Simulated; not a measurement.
# The antisite C_Ca in CaZnC2O6 (R-3) at charge +2, part 2 of 2

Wanted: the geometry of C_Ca at charge +2 in CaZnC2O6 (R-3), and the states that it brings. We take a cell of 80 host atoms with 1 Ca taken out and 1 C put in.

Plane-wave PAW DFT, PBEsol and r2SCAN; relaxation and single points of a defect supercell at fixed charge in a uniform background.

So far: The structure; Geometry, PBEsol.

## (2) Geometry, PBEsol (continued)

Level of this step: plane-wave PAW DFT, PBEsol; relaxation of all atoms of a defect supercell at fixed charge in a uniform background.

Relaxation path (22 of 23):

```
step  energy less that of the first step (eV)  largest force component (eV/Å)
   1                                   0.0000                          4.9502
   2                                  -1.5736                          2.8311
   3                                  -3.4013                          2.2111
   4                                  -4.2687                          2.3338
   5                                  -5.2451                          3.5499
   6                                  -5.8356                          5.1907
   7                                  -6.8607                          2.5033
   8                                  -7.4186                          1.4939
   9                                  -7.8282                          1.3339
  10                                  -7.8775                          1.2069
  11                                  -8.0975                          0.5505
  13                                  -8.1436                          0.3604
  14                                  -8.1575                          0.1797
  15                                  -8.1510                          0.1514
  16                                  -8.1253                          0.7443
  17                                  -8.1729                          0.0657
  18                                  -8.1736                          0.0929
  19                                  -8.1756                          0.0588
  20                                  -8.1736                          0.0629
  21                                  -8.1761                          0.0534
  22                                  -8.1757                          0.0408
  23                                  -8.1765                          0.0184
```

Relaxation steps 12, 15, 16, 20, 22 were tried and not accepted.

The atoms that moved most (Å, from the sites as typed, ahead of the random displacement, the mean shift of all atoms taken out):

```
atom      dx      dy      dz  length
 C71   0.749  -0.587   0.327   1.006
 O35   0.558   0.344  -0.457   0.800
 O20   0.108   0.175   0.681   0.711
 O65  -0.291  -0.223  -0.285   0.464
 O56  -0.127  -0.289  -0.281   0.423
  O6  -0.056   0.394  -0.049   0.400
 C43  -0.206  -0.099  -0.285   0.365
 C54   0.144   0.132   0.296   0.355
```

The largest force component ends at 0.0184 eV/Å, within the tolerance of 0.02 eV/Å. The energy fell by 8.18 eV, counted from the randomly displaced start.

Neighbours of C71 at the end:

```
atom  distance (Å)
 O35         1.375
 O56         1.379
 O20         1.387
 C13         2.343
 C54         2.426
 C43         2.516
 O57         2.615
 O49         2.884
```

Among the atoms that came to bonding distance: O20–C71 1.39 Å (from 2.35); O35–C71 1.37 Å (from 2.35); O56–C71 1.38 Å (from 2.35).

## (3) Single point

The relaxed structure is kept and the sampling changed to a 2×2×2 shifted mesh. This run also reports how far each state near the gap is spread, and the spin density at the nuclei.

The sampling is now a 2×2×2 shifted mesh.

Input file qp2_M2.point/input.yaml:

```yaml
crystal:
  checkpoint: "../qp2_M2.relax_smeared.run"
  host: checkpoint
total_charge: 2
basis:
  ecutwfc: 420
  xc_grid: 2
hamiltonian:
  xc: pbesol
kpoints:
  mp_grid: { grid: [2, 2, 2], shift: [0.5, 0.5, 0.5] }
magnetization:
  spin_polarized: true
  initial_magnetization: 2
  spin_locking: { lock_magnetization: hard }
scf:
  occupations: { method: fermi_dirac, width: 0.01 }
  max_iter: 60
output:
  forces: true
  eigenvalues: true
  charged_corrections:
    epsilon: [3.38, 3.38, 2.61]
    static_epsilon: [10.54, 10.54, 8.61]
    defect_position: [0.5, 0.5, 0.5]
  eigenstates: { localisation: true }
  populations: true
  efg: {}
checkpoint:
  read: "../qp2_M2.relax_smeared.run"
  write: "../qp2_M2.point.run"
  compress: false
  write_wavefunctions: false
  write_every: 100000
```

Command:

```bash
dft run input.yaml --threads 4 --pin off --max-ram 7536MiB --backend cpu --events-out ev --progress --plain --runs-dir out
```

Numbers of over 12 decimals in the logs are rounded to 6 here.

Log:

```text
[...]
crystal.checkpoint: the structure is that of <dir>, a `relax` run, at its step 23: its result, under pbesol at a charge of 2 e; 80 atoms read, 0 with a starting moment; crystal.structure_sha256 for this input is
[...]
Crystal: 80 atoms, lattice volume = 851.613 Å³
Basis set: ecut = 420 eV, 16631 PW (Γ), exchange–correlation on 162×162×162 points (8 copies of the dense FFT grid, shifted against one another)
Bands: 341, of which v1, the nominal top of the filled ones, is band 260 counted from 1 (259 counted from 0)
Symmetry: 1 space group operations
[...]
k-points: 4 of 8 (time reversal used)
[...]
Stability of the state it starts from, as read at its close in the collinear treatment: not read negative (Ritz values of 1 − χ₀K, real part plus size of imaginary part, from 1.0 to 1.0, by its mixing steps under no symmetry); [...]
Starting moments: Σ|m| = 2 μB on 80 of 80 sites; this step starts from the density that it was given
[...]
iter 1 solved again at ethr=2.65e-6 eV; its pass at ethr=3.10e-3 eV (dr2=1.38e-2 eV) is discarded
SCF iter   1: F=—  HF=-69949.819863 eV  |F-HF|=—  |Δ(HF+E_count)|=         —  Δρ=1.01e-3 (↑2.84e-4 ↓1.01e-3)  dr2=1.32e-2  dr2_m=1.82e-3  M=2.000 μB ∫|m|=2.150 μB  β_m=0.30  ethr=2.65e-6  ⟨swp⟩=10.9  Hψ=20432  notcnv=0  defer=7
[...]
spin=Collinear: Kerker preconditioning applied to the charge; magnetization (m = ρ↑ − ρ↓) channel mixes plain (no charge-response kernel on spin).
SCF iter   2: F=—  HF=-69949.818556 eV  |F-HF|=—  |Δ(HF+E_count)|=   1.31e-3  Δρ=5.07e-4 (↑2.06e-4 ↓5.07e-4)  dr2=4.31e-3  dr2_m=5.60e-4  M=2.000 μB ∫|m|=2.150 μB  β_m=0.40  ethr=2.53e-6  ⟨swp⟩=1.1  Hψ=3041  notcnv=0  defer=6
[...]
SCF iter  17: F=-69949.818640 eV  HF=-69949.818640 eV  |F-HF|=1.59e-8  |Δ(HF+E_count)|=   7.01e-9  Δρ=4.26e-7 (↑3.45e-7 ↓4.26e-7)  dr2=2.14e-8  dr2_m=1.84e-10  M=2.000 μB ∫|m|=2.150 μB  ethr=1.48e-11  ⟨swp⟩=3.0  Hψ=6024  notcnv=0
SCF 1 converged in 17 iterations: F = -69949.818640 eV  dr2 = 2.14e-8
[...]
SCF converged after 17 iterations
[...]
Magnetization: 2.0000 μB (261.0000 up, 259.0000 down)
Absolute magnetization: 2.1539 μB (∫|ρ↑−ρ↓|, with the PAW one-centre terms)
[...]
Per-site moments (μB) at R_I (Å): [(0.000137139, 0.957681), (0.000515924, 0.811565), (-0.00141316, 0.530114), [... 77 left out ...]
Free energy (F): -69949.818640 eV
[...]
Internal energy: -69949.814404 eV  (E = F + TS)
E sigma→0 (E₀):  -69949.816522 eV
Entropy (-TS):   -0.004236 eV (-0.053 meV/atom)
Fermi energy:    5.923645 (↑ 7.950840, ↓ 5.311572) eV
[...]
--- Forces (eV/Å), atoms counted from 1 ---
  atom   1  Ca     0.00527258    -0.00907963     0.01471556
  atom   2  Zn    -0.00662383     0.00134195    -0.01069860
  [... 10 atoms left out ...]
  atom  13  C      0.00657610     0.03326877    -0.00359548
  [... 6 atoms left out ...]
  atom  20  O      0.00159518    -0.00636846    -0.03968296
  [... 8 atoms left out ...]
  atom  29  O      0.00156175     0.02528855     0.01027412
  [... 5 atoms left out ...]
  atom  35  O     -0.00970009    -0.04009243     0.04903747
  [... 7 atoms left out ...]
  atom  43  C     -0.05294452    -0.01974671     0.00938043
  [... 4 atoms left out ...]
  atom  48  O     -0.01593971    -0.03806703     0.00113571
  [... 7 atoms left out ...]
  atom  56  O      0.01226545     0.01905361    -0.00706103
  [... 8 atoms left out ...]
  atom  65  O      0.01096739     0.01078950    -0.00545745
  [... 1 atom left out ...]
  atom  67  O      0.00820690     0.00692459    -0.01105123
  [... 3 atoms left out ...]
  atom  71  C      0.01854582     0.02037820    -0.00971692
  [... 9 atoms left out ...]
  max |Σ_I F_I| component: 5.96e-5 eV/Å
--- PAW observables at the nuclei: V_zz in 10²¹ V/m², potentials from the cell's mean, atoms counted from 1 ---
  [... 24 lines on atoms farther from the defect left out ...]
  atom  13  C  V_zz =    -2.271105   η = 0.7916   by run symmetry: allowed
            electrostatic potential = -409.128415 V   contact ρ = 860.171184 e/Å³   contact ρ_s (e/Å³): all electrons +0.327254, valence +0.351937
  [... 12 lines on atoms farther from the defect left out ...]
  atom  20  O  V_zz =   +16.414210   η = 0.6405   by run symmetry: allowed
[...]
atom  29  O  V_zz =    +9.799919   η = 0.6886   by run symmetry: allowed
[...]
atom  35  O  V_zz =   +16.949904   η = 0.6587   by run symmetry: allowed
[...]
atom  43  C  V_zz =    -2.713246   η = 0.3544   by run symmetry: allowed
[...]
atom  48  O  V_zz =    +9.978250   η = 0.6517   by run symmetry: allowed
[...]
atom  56  O  V_zz =   +16.298546   η = 0.9351   by run symmetry: allowed
[...]
atom  65  O  V_zz =   -12.405911   η = 0.7274   by run symmetry: allowed
[...]
atom  67  O  V_zz =   -12.782290   η = 0.7409   by run symmetry: allowed
[...]
atom  71  C  V_zz =    -4.741167   η = 0.1043   by run symmetry: allowed
[...]
F Makov-Payne    = n/a  (the rows are of the electrons' constant alone; dft place-levels tells what screens the charge)
[...]
--- Band table (eV; the first three rows and the last of 8) ---
[...]
[... further k-points left out ...]
--- Löwdin populations: 80 sites ---
  site symbol       q [e]    m [muB]
     0     Ca      8.2905    -0.0001
     1     Zn     10.4973     0.0008
  [... 10 atoms left out ...]
    12      C      3.2958     0.0338
  [... 6 atoms left out ...]
    19      O      6.2679     0.0788
  [... 8 atoms left out ...]
    28      O      6.4993     0.1289
  [... 5 atoms left out ...]
    34      O      6.2573     0.0169
  [... 7 atoms left out ...]
    42      C      3.2758     0.0043
  [... 4 atoms left out ...]
    47      O      6.4986     0.1296
  [... 7 atoms left out ...]
    55      O      6.3246     0.0542
  [... 8 atoms left out ...]
    64      O      6.5342     0.0024
  [... 1 atom left out ...]
    66      O      6.5638     0.0088
  [... 3 atoms left out ...]
    70      C      3.4702     0.7255
  [... 9 atoms left out ...]
  spilling = 0.010244 (of n_electrons = 520.000000)
```

The job ended after 9.7 min (4 threads of Arm Neoverse N1, shared host; peak memory 5.8 GiB; 36 min of CPU time).

In the SCF lines HF is the Harris–Foulkes energy and dr2 the Hartree energy of the density residual, in eV; the loop may stop once dr2 is under the threshold and the program's other checks hold. Hψ counts applications of the Hamiltonian.

Under PBEsol at a 2×2×2 shifted mesh the largest force component on this structure is 0.05 eV/Å.

States next to the filling edge at the first k-point, on the run's own zero (eigenstates.tsv). The participation number counts the atoms that a state is spread over, of 80; bands count from 0.

| spin | band | energy (eV) | occupation | participation | largest share on | share |
| --- | --- | --- | --- | --- | --- | --- |
| down | 252 | 4.855 | 1.00 | 24.0 | O8 | 0.09 |
| down | 253 | 4.875 | 1.00 | 27.1 | O67 | 0.08 |
| down | 254 | 5.048 | 1.00 | 13.6 | O59 | 0.12 |
| down | 255 | 5.095 | 1.00 | 20.4 | O67 | 0.12 |
| down | 256 | 5.154 | 1.00 | 10.7 | O75 | 0.17 |
| down | 257 | 5.275 | 0.97 | 18.7 | O67 | 0.12 |
| down | 258 | 5.364 | 0.01 | 22.3 | O50 | 0.08 |
| down | 259 | 5.402 | 0.00 | 12.4 | O29 | 0.16 |
| down | 260 | 8.375 | 0.00 | 3.1 | C71 | 0.55 |
| down | 261 | 9.367 | 0.00 | 34.7 | C43 | 0.07 |
| down | 262 | 9.683 | 0.00 | 42.2 | Zn12 | 0.06 |
| up | 255 | 5.065 | 1.00 | 22.8 | O67 | 0.11 |
| up | 256 | 5.122 | 1.00 | 12.1 | O46 | 0.16 |
| up | 257 | 5.202 | 1.00 | 20.5 | O48 | 0.10 |
| up | 258 | 5.215 | 1.00 | 31.2 | O15 | 0.06 |
| up | 259 | 5.287 | 1.00 | 21.6 | O67 | 0.09 |
| up | 260 | 6.521 | 1.00 | 3.6 | C71 | 0.49 |
| up | 261 | 9.356 | 0.00 | 34.8 | C43 | 0.07 |
| up | 262 | 9.649 | 0.00 | 41.9 | Zn12 | 0.06 |
| up | 263 | 9.914 | 0.00 | 10.3 | C54 | 0.25 |
| up | 264 | 10.088 | 0.00 | 9.4 | C13 | 0.27 |
| up | 265 | 10.223 | 0.00 | 30.2 | C43 | 0.11 |

Valence electrons by atom (Löwdin), nearest atoms first, with the excess over far atoms of the same element, which can also hold differences between inequivalent host sites (the log counts sites from 0):

| atom | distance from the centre (Å) | electrons | excess |
| --- | --- | --- | --- |
| C71 | 1.01 | 3.470 | 0.174 |
| O35 | 1.69 | 6.257 | -0.380 |
| O20 | 1.95 | 6.268 | -0.369 |
| O56 | 2.08 | 6.325 | -0.313 |
| O29 | 2.44 | 6.499 | -0.138 |
| O48 | 2.49 | 6.499 | -0.139 |
| O67 | 2.63 | 6.564 | -0.074 |
| C43 | 2.81 | 3.276 | -0.020 |

The largest moments in the atoms' spheres: C71 0.28, O48 0.07, O29 0.07, O20 0.06, O79 0.05, O30 0.05 μB.

Isotropic hyperfine couplings from the contact spin densities (Fermi contact term with core polarisation, no dipolar part), the largest:

| atom | isotope | distance from the centre (Å) | contact spin density (e/Å³) | A (MHz) |
| --- | --- | --- | --- | --- |
| C71 | 13C | 1.01 | 3.13 | 260.7 |
| O35 | 17O | 1.69 | 1.22 | -55.0 |
| C13 | 13C | 2.97 | 0.327 | 27.3 |
| O20 | 17O | 1.95 | 0.349 | -15.7 |
| C43 | 13C | 2.81 | 0.107 | 8.9 |
| Zn22 | 67Zn | 3.82 | -0.322 | -6.7 |
| O48 | 17O | 2.49 | 0.121 | -5.5 |
| C64 | 13C | 3.18 | -0.0485 | -4.0 |
| C34 | 13C | 3.16 | -0.0470 | -3.9 |
| Zn52 | 67Zn | 4.06 | 0.159 | 3.3 |

## (4) Single point on the relaxed structure, r2SCAN

r2SCAN on the same structure is run to see how far the result rests on the functional, though not on the errors that semilocal functionals share; the sampling changes too, to one point at (¼, ¼, ¼), so differences hold both changes. This run also reports how far each state near the gap is spread, and the spin density at the nuclei.

The sampling is now one point at (¼, ¼, ¼).

Input file qp2_M2.r2scan/input.yaml:

```yaml
crystal:
  checkpoint: "../qp2_M2.relax_smeared.run"
  host: checkpoint
total_charge: 2
basis:
  ecutwfc: 500
  xc_grid: 2
hamiltonian:
  xc: r2scan
kpoints:
  mp_grid: { grid: [1, 1, 1], shift: [0.25, 0.25, 0.25] }
magnetization:
  spin_polarized: true
  initial_magnetization: 2
  spin_locking: { lock_magnetization: hard }
scf:
  occupations: { method: fermi_dirac, width: 0.01 }
  max_iter: 60
output:
  forces: true
  eigenvalues: true
  charged_corrections:
    epsilon: [3.38, 3.38, 2.61]
    static_epsilon: [10.54, 10.54, 8.61]
    defect_position: [0.5, 0.5, 0.5]
  eigenstates: { localisation: true }
  populations: true
  efg: {}
  band_densities: [{ bands: [v1, v1] }, { bands: [c1, c1] }]
  write_density: true
  write_potential: true
  volumetric_format: npy
checkpoint:
  write: "../qp2_M2.r2scan.run"
  compress: false
  write_wavefunctions: false
  write_every: 100000
```

Log:

```text
[...]
Warning: This run holds its total moment fixed (magnetization.spin_locking.lock_magnetization: hard) and mixes its density by anderson or broyden (scf.mixing.algorithm, typed or taken by auto). [...]
[...]
Crystal: 80 atoms, lattice volume = 851.613 Å³
Basis set: ecut = 500 eV, 21603 PW (Γ), exchange–correlation on 180×180×180 points (8 copies of the dense FFT grid, shifted against one another)
Bands: 341, of which v1, the nominal top of the filled ones, is band 260 counted from 1 (259 counted from 0)
Symmetry: 1 space group operations
[...]
k-points: 1
[...]
Starting moments: Σ|m| = 2 μB on 1 of 80 sites
[...]
site symbol       q [e]    m [muB]
     0     Ca      8.2677    -0.0002
     1     Zn     10.4510     0.0006
[...]
12      C      3.2380     0.0368
[...]
19      O      6.3078     0.0662
[...]
28      O      6.5260     0.1492
[...]
34      O      6.2922     0.0031
[...]
42      C      3.2187     0.0044
[...]
47      O      6.5272     0.1472
  [... 7 atoms left out ...]
    55      O      6.3628     0.0483
  [... 8 atoms left out ...]
    64      O      6.5689     0.0016
  [... 1 atom left out ...]
    66      O      6.6046     0.0048
  [... 3 atoms left out ...]
    70      C      3.4052     0.7740
  [... 9 atoms left out ...]
  spilling = 0.009721 (of n_electrons = 520.000000)
--- Band densities, each state counted as filled ---
  window                                       electrons  max residual (eV)  cut levels
  bands: [v1, v1]                    1.000000 + 1.000000             1.4e-8           0
  bands: [c1, c1]                    1.000000 + 1.000000             1.1e-4           0
[key lines of the parts left out:]
SCF converged after 24 iterations
Magnetization: 2.0000 μB (261.0000 up, 259.0000 down)
Free energy (F): -70963.139835 eV
Fermi energy:    5.499693 (↑ 7.826653, ↓ 5.079031) eV
```

Elapsed: 5.1 min, on 4 threads; peak memory 4.4 GiB; 20 min of CPU time.

Under r2SCAN at one point at (¼, ¼, ¼) the largest force component on this structure is 0.44 eV/Å, so it isn't at rest in these settings.

The largest moments in the atoms' spheres: C71 0.31, O48 0.09, O29 0.09, O79 0.06, O20 0.06, O80 0.05 μB.

Contact couplings A = (2/3) μ0 ge μB gN μN ρs / (2S h), for each element's most abundant magnetic isotope:

```csv
atom,isotope,distance from the centre (Å),contact spin density (e/Å³),A (MHz)
C71,13C,1.01,3.86,321.3
O35,17O,1.69,1.31,-58.8
C13,13C,2.97,0.367,30.6
O20,17O,1.95,0.495,-22.2
O48,17O,2.49,0.210,-9.4
```

Spin density in the bc plane at fractional x = 0.500, through the centre, with atoms of O and Ca and C within 0.45 Å of it.

Values in e/Å³, 13 rows by 16 columns, each cell a mean:
```
0.00 0.00 0.00 0.00 0.00 0.00 0.00 0.00 0.00 0.00 0.00 0.01 0.00 0.00 0.00 0.00
0.00 0.00 0.00 0.00 0.00 0.00 0.00 0.00 0.00 0.00 0.00 0.01 0.02 0.00 0.00 0.00
0.00 0.00 0.00 0.00 0.00 0.00 0.00 0.00 0.00 0.00 0.00 0.00 0.00 0.01 0.00 0.00
0.00 0.00 0.00 0.03 0.01 0.01 0.00 0.00 0.00 0.00 0.00 0.00 0.00 0.00 0.00 0.00
0.00 0.00 0.00 0.00 0.06 0.02 0.02 0.00 0.00 0.00 0.00 0.00 0.00 0.00 0.00 0.00
0.00 0.00 0.00 0.00 0.02 0.03 0.14 0.36 0.05 0.00 0.00 0.00 0.00 0.00 0.00 0.00
0.00 0.00 0.00 0.00 0.00 0.00 0.01 0.13 0.11 0.02 0.00 0.00 0.00 0.00 0.00 0.00
0.00 0.00 0.00 0.02 0.01 0.00 0.00 0.00 0.01 0.01 0.00 0.00 0.00 0.00 0.00 0.00
0.00 0.00 0.00 0.00 0.01 0.01 0.00 0.00 0.00 0.00 0.00 0.00 0.01 0.00 0.00 0.00
0.00 0.00 0.00 0.00 0.00 0.00 0.00 0.00 0.00 0.00 0.00 0.00 0.00 0.00 0.00 0.00
0.00 0.00 0.00 0.00 0.00 0.00 0.00 0.00 0.00 0.00 0.01 0.03 0.00 0.00 0.00 0.00
0.00 0.00 0.00 0.00 0.00 0.00 0.00 0.00 0.00 0.00 0.00 0.03 0.07 0.00 0.00 0.00
0.00 0.00 0.00 0.00 0.00 0.00 0.00 0.00 0.00 0.00 0.00 0.00 0.02 0.01 0.00 0.00
```
Columns run along b (12.0 Å), rows up along c (12.0 Å). Atoms in or near the plane, at fractional coordinates: O at (0.26, 0.13), O at (0.27, 0.63), O at (0.74, 0.13), O at (0.74, 0.64), Ca at (0.98, 0.03), O at (0.25, 0.38), Ca at (0.00, 0.51), O at (0.22, 0.88), Ca at (0.51, 0.99), O at (0.79, 0.33), C at (0.40, 0.58), O at (0.76, 0.86).

## (5) What came out

| Item | Value |
| --- | --- |
| charge | +2 |
| total moment | 2.00 μB, locked in the input |
| energy over the lowest state of this charge, uncorrected | 2.48 eV |
| energy gained in the first finished relaxation of this state as set up | 8.18 eV, from the randomly displaced start |
| largest displacement from the ideal sites (PBEsol) | 1.01 Å |
| neighbours of C71 (PBEsol) | O 1.37, O 1.38, O 1.39, C 2.34, C 2.43, C 2.52 Å |
| move of C71 off its site | 1.01 Å |
| states at the filling edge (PBEsol, 2×2×2 shifted mesh) | filled in part |
| states at the filling edge (r2SCAN, one point at (¼, ¼, ¼)) | filled in part |

What this shows: At charge +2 the cell relaxes by 8.18 eV from its start (a figure that depends in part on that start) in its first finished relaxation; after the last one (PBEsol) atoms stand up to 1.01 Å from the ideal sites. Another run of this charge, with another spin or start, lies 2.48 eV lower under PBEsol at a 2×2×2 shifted mesh, so this is not the ground state. The energy fell by 8.176 eV from the randomly displaced start; against the sites as typed, C71 ends farthest off, by 1.01 Å, once the mean shift is taken out. C71 ends 1.01 Å from where it was put, so the defect's name tells the start alone. Under PBEsol at a 2×2×2 shifted mesh, some levels at the filling edge are filled in part, under a smearing of 0.01 eV. Under r2SCAN at one point at (¼, ¼, ¼), some levels at the filling edge are filled in part, under a smearing of 0.01 eV. Fixed occupations did not converge here, and a width of 0.01 eV did. Limits (PBEsol results): PBEsol makes the gap too small and tends to spread out bound carriers.

[Logs are printed without paths, hosts, clocks, repeated set-up lines and the standing remarks that a program may print on its own settings, such as how far it seeks lower states.]

[Hosts, paths, dates, database ids (printed as entryN), source tags and the programs' standing remarks are cut or masked in the printed files.]

[A defect's name tells the site on which it was built; relaxed atoms can leave that site.]

[For some hosts the program warned that the k-mesh of the response run may be too coarse for force constants and the static dielectric constant; such warnings are not shown here.]
